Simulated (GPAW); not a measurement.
# Dielectric function and optical constants of AgI, part 2 of 2

Aim: the dielectric function of AgI, and the optical constants that follow from it. The cell comes from an older database entry, whose edges can differ from later determinations, mostly by under a per cent.

GPAW 26.7.0; DFT, PBE, plane-wave PAW (GPAW data sets), scalar-relativistic, RPA, optical limit.

So far. Step 2 (Ground state): There is a gap, 1.34 eV on this mesh (points off the mesh can give less), so no carriers' term is needed.

The database entry behind the starting cell differs from later determinations by our own check (about 0.3 % short), so it need not match the best structure at ambient conditions.

### 4. Dielectric function, RPA

Transitions between filled and empty bands, summed over the zone, give the optical response, so mesh, band count and broadening shape it.

The induced potential is part of this response.

This step: DFT, PBE, plane-wave PAW (GPAW data sets), scalar-relativistic, RPA, optical limit (GPAW 26.7.0).

df.py reads:

```python
from gpaw.response.df import DielectricFunction

df = DielectricFunction('full.gpw', frequencies={'type': 'nonlinear', 'domega0': 0.03, 'omega2': 8},
                        ecut=50,
                        eta=0.15,
                        nbands=44,
                        txt='df.txt')
for direction in ['x', 'z']:
    df.get_dielectric_function(xc='RPA', direction=direction, filename=f'df_{direction}.csv')
```

On the command line:

```bash
$ OMP_NUM_THREADS=1 python df.py
```

Numbers of over 12 decimals in the logs are rounded to 6 here.

The log of the run:

```text
Using integrator: PointIntegrator
NonLinearFrequencyDescriptor(from 0.000 to 88.070 eV, 529 points)
Nonperiodic BCs:  [False False False]
Using integrator: PointIntegrator
NonLinearFrequencyDescriptor(from 0.000 to 88.070 eV, 529 points)
Nonperiodic BCs:  [False False False]

Calculating chi0 body with:
    Ground state adapter containing:
    Number of spins: 1
    Number of kpoints: 729
    Number of irreducible kpoints: 35
    Number of completely occupied states: 12
    Number of partially occupied states: 12

    Linear response parametrization:
    q_c: [0.0, 0.0, 0.0]
    Number of frequency points: 529
    Planewave cutoff: 50.0
    Number of bands: 44
    Number of planewaves: 59
    Broadening (eta): 0.15

Integrating chi0 body.

Symmetries of q_c:
    Direct symmetries (Uq -> q): 24
    Indirect symmetries (TUq -> q): 24
In total 48 allowed symmetries.

35 groups of equivalent kpoints. 95.198903% reduction.

Integral kind: spectral function

Calculating chi0 optical extensions with:
    Ground state adapter containing:
    Number of spins: 1
    Number of kpoints: 729
    Number of irreducible kpoints: 35
    Number of completely occupied states: 12
    Number of partially occupied states: 12

    Linear response parametrization:
    Number of frequency points: 529
    Planewave cutoff: 50.0
    Number of bands: 44
    Number of planewaves: 59
    Broadening (eta): 0.15
Integrating chi0 head and wings.

Symmetries of q_c:
    Direct symmetries (Uq -> q): 24
    Indirect symmetries (TUq -> q): 24
In total 48 allowed symmetries.

35 groups of equivalent kpoints. 95.198903% reduction.

Integral kind: spectral function wings
```

Wall time 12 s (1 thread of Arm Neoverse V1, shared host); peak memory 0.31 GiB.

Numbers from this step:

- electronic dielectric constant ε∞, mean over x, y and z (by symmetry where fewer were run): 5.037
- main peak of Im epsilon, first axis: 5.509 eV

Values under the direct gap are tails of Lorentzian lines. Table of Im ε, E ∥ x or z by photon energy; read off at these points:

photon energy (eV), Im ε, E ∥ x or z and a bar:
```
    0.000       0.00 
    0.250       0.02 
    0.500       0.05 
    0.750       0.09 
    1.000       0.19 #
    1.250       0.60 ###
    1.500       0.54 ###
    1.750       0.75 ####
    2.000       1.64 ########
    2.250       1.20 ######
    2.500       1.49 #######
    2.750       1.70 ########
    3.000       1.95 #########
    3.250       3.11 ###############
    3.302       3.23 ###############
    3.500       2.59 ############
    3.750       3.73 ##################
    3.850       4.15 ####################
    4.000       3.93 ###################
    4.250       2.96 ##############
    4.500       2.79 #############
    4.750       3.71 ##################
    5.000       3.50 #################
    5.250       4.62 ######################
    5.500       6.27 ##############################
    5.750       4.84 #######################
    6.000       4.62 ######################
    6.250       4.14 ####################
    6.500       4.43 #####################
    6.750       5.20 #########################
    6.930       5.28 #########################
    7.000       5.09 ########################
    7.250       4.31 #####################
    7.500       4.06 ###################
    7.750       3.90 ###################
    7.966       4.30 #####################
    8.000       4.29 ####################
    8.250       3.52 #################
    8.500       3.30 ################
    8.750       2.58 ############
    9.000       2.04 ##########
    9.250       1.89 #########
    9.500       2.12 ##########
    9.750       2.22 ###########
   10.000       1.84 #########
   10.250       1.76 ########
   10.500       1.86 #########
   10.750       1.72 ########
   11.000       1.44 #######
   11.250       1.34 ######
   11.500       1.14 #####
   11.750       1.04 #####
   12.000       1.08 #####
   12.250       0.92 ####
   12.500       0.85 ####
   12.750       0.85 ####
   13.000       0.78 ####
   13.250       0.74 ####
   13.500       0.78 ####
   13.750       0.75 ####
```

Re ε, E ∥ x or z against photon energy:

photon energy (eV), Re ε, E ∥ x or z and a bar from the least value:
```
      0.0       5.04 ##########################
      0.5       5.11 ##########################
      1.0       5.42 ############################
      1.5       5.34 ###########################
      2.0       5.29 ###########################
      2.5       5.66 #############################
      3.0       5.93 ##############################
      3.5       5.02 ##########################
      4.0       4.10 ######################
      4.5       4.54 ########################
      5.0       4.47 #######################
      5.5       3.52 ###################
      6.0       2.09 #############
      6.5       2.58 ###############
      7.0       0.70 ######
      7.5       0.23 ####
      8.0      -0.01 ###
      8.5      -0.71 
      9.0      -0.62 
      9.5       0.08 ####
     10.0      -0.22 ##
     10.5      -0.16 ##
     11.0      -0.37 ##
     11.5      -0.26 ##
     12.0      -0.03 ###
     12.5       0.07 ####
     13.0       0.18 ####
     13.5       0.34 #####
```

The Im ε, E ∥ x or z has structure finer than the step of the table below, so its rows give means over 0.5 eV, whole bins alone (the curve runs from 0 to 14.0 eV). Peaks (eV: height): without local fields 3.85: 4.31, 5.47: 8.16, 6.66: 8.31; with local fields 3.85: 4.15, 5.51: 6.30, 6.93: 5.28.

Values under the direct gap are tails of Lorentzian lines. Im ε, E ∥ x or z against photon energy; means over each step:

```
photon energy (eV)  without local fields  with local fields
               0.5                0.0544             0.0525
               1.0                 0.240              0.239
               1.5                 0.622              0.625
               2.0                  1.29               1.30
               2.5                  1.45               1.44
               3.0                  2.26               2.20
               3.5                  3.04               2.92
               4.0                  3.83               3.73
               4.5                  3.27               3.02
               5.0                  4.41               3.71
               5.5                  7.19               5.59
               6.0                  6.19               4.55
               6.5                  7.38               4.54
               7.0                  7.13               4.87
               7.5                  5.68               4.04
               8.0                  4.62               4.07
               8.5                  3.10               3.16
               9.0                  2.25               2.11
               9.5                  2.51               2.12
              10.0                  1.99               1.88
              10.5                  1.88               1.80
              11.0                  1.39               1.48
              11.5                  1.11               1.16
              12.0                  1.03               1.04
              12.5                 0.913              0.864
              13.0                 0.833              0.786
              13.5                 0.833              0.762
```

The reflectivity at normal incidence, E ∥ x or z has structure finer than the step of the table below, so its rows give means over 0.5 eV, whole bins alone (the curve runs from 0 to 14.0 eV). Peaks (eV: height): 3.81: 22.2, 5.51: 28.0, 6.99: 28.5, 8.64: 32.4, 9.82: 25.1, 10.95: 25.2.

The reflectivity at normal incidence, E ∥ x or z by photon energy; means over each step:

```
photon energy (eV)  reflectivity at normal incidence, E ∥ x or z (%)
               0.5                                              15.0
               1.0                                              16.0
               1.5                                              16.4
               2.0                                              17.1
               2.5                                              17.4
               3.0                                              19.3
               3.5                                              19.5
               4.0                                              19.9
               4.5                                              18.0
               5.0                                              20.3
               5.5                                              26.1
               6.0                                              22.9
               6.5                                              22.6
               7.0                                              27.0
               7.5                                              25.4
               8.0                                              28.3
               8.5                                              30.9
               9.0                                              27.5
               9.5                                              20.8
              10.0                                              22.8
              10.5                                              21.6
              11.0                                              23.9
              11.5                                              22.1
              12.0                                              18.2
              12.5                                              15.4
              13.0                                              12.3
              13.5                                              9.31
```

Values under the direct gap are tails of Lorentzian lines. Table of loss function −Im 1/ε at q → 0, E ∥ x or z by energy loss; read off at these points:

```
energy loss (eV)  loss function −Im 1/ε at q → 0, E ∥ x or z
            0.00                                           0
            0.50                                     0.00192
            1.00                                     0.00646
            1.50                                      0.0189
            2.00                                      0.0535
            2.50                                      0.0436
            3.00                                      0.0501
            3.50                                      0.0813
            4.00                                       0.122
            4.50                                      0.0983
            5.00                                       0.109
            5.50                                       0.121
            6.00                                       0.180
            6.50                                       0.168
            7.00                                       0.193
            7.50                                       0.245
            8.00                                       0.233
            8.50                                       0.289
            9.00                                       0.450
            9.22                                       0.530
            9.50                                       0.472
           10.00                                       0.537
           10.50                                       0.534
           11.00                                       0.653
           11.50                                       0.832
           12.00                                       0.921
           12.50                                        1.17
           13.00                                        1.22
           13.08                                        1.23
           13.50                                        1.08
```

Optical constants at common wavelengths, from n + ik = √ε:

```
wavelength (nm)     n      k  R (%)     1/α
           1064  2.37  0.082   16.5  1.0 µm
            800  2.33  0.108   16.1  588 nm
            532  2.36  0.271   16.9  156 nm
            405  2.51  0.439   19.7   73 nm
            365  2.32  0.642   18.8   45 nm
            248  2.25  0.777   19.4   25 nm
            193  1.91  1.093   20.9   14 nm
```

Below the direct gap, k and the depth come from the tails of the Lorentzian lines, not from transitions.

Rows near the edge hang on the gap, which this functional as a rule makes too small, and phonon-assisted absorption is left out.

### 5. What came out

* electronic dielectric constant ε∞, mean over x, y and z (by symmetry where fewer were run) (RPA): 5.04
* main peak of Im epsilon, first axis: 5.51 eV

What this shows: At this level (PBE, RPA) AgI has ε∞ = 5.04 and n = 2.29 at 1550 nm, and Im ε peaks at 5.5 eV. On the mesh the gap is 1.34 eV and the least direct gap 1.34 eV. Local fields change the static value along x from 5.63 to 5.04 (-11 %). Distinct maxima of Im ε, read by a parabola through the highest points, lie at 3.85 eV (4.2), 5.51 eV (6.3), 6.91 eV (5.3) and 7.96 eV (4.3). Excitons and phonon-assisted transitions are missing; PBE gaps are as a rule too small, which pulls the onset down and ε∞ up. Spin-orbit coupling is left out although heavy atoms are present. The sum runs over mesh points, so small or evenly spaced maxima can still be ripples of the mesh. In this version of GPAW the matrix elements of the optical limit are incomplete, which can lower ε − 1 by up to a tenth where first-row anions or d states rule, and shift it by more in d metals.

[Machine, clock and banner lines and Python warnings are left out of the logs.]

[Logs are printed without paths, hosts, clocks, repeated set-up lines and the standing remarks that a program may print on its own settings, such as how far it seeks lower states.]

[Hosts, paths, dates, database ids (printed as entryN), source tags and the programs' standing remarks are cut or masked in the printed files.]
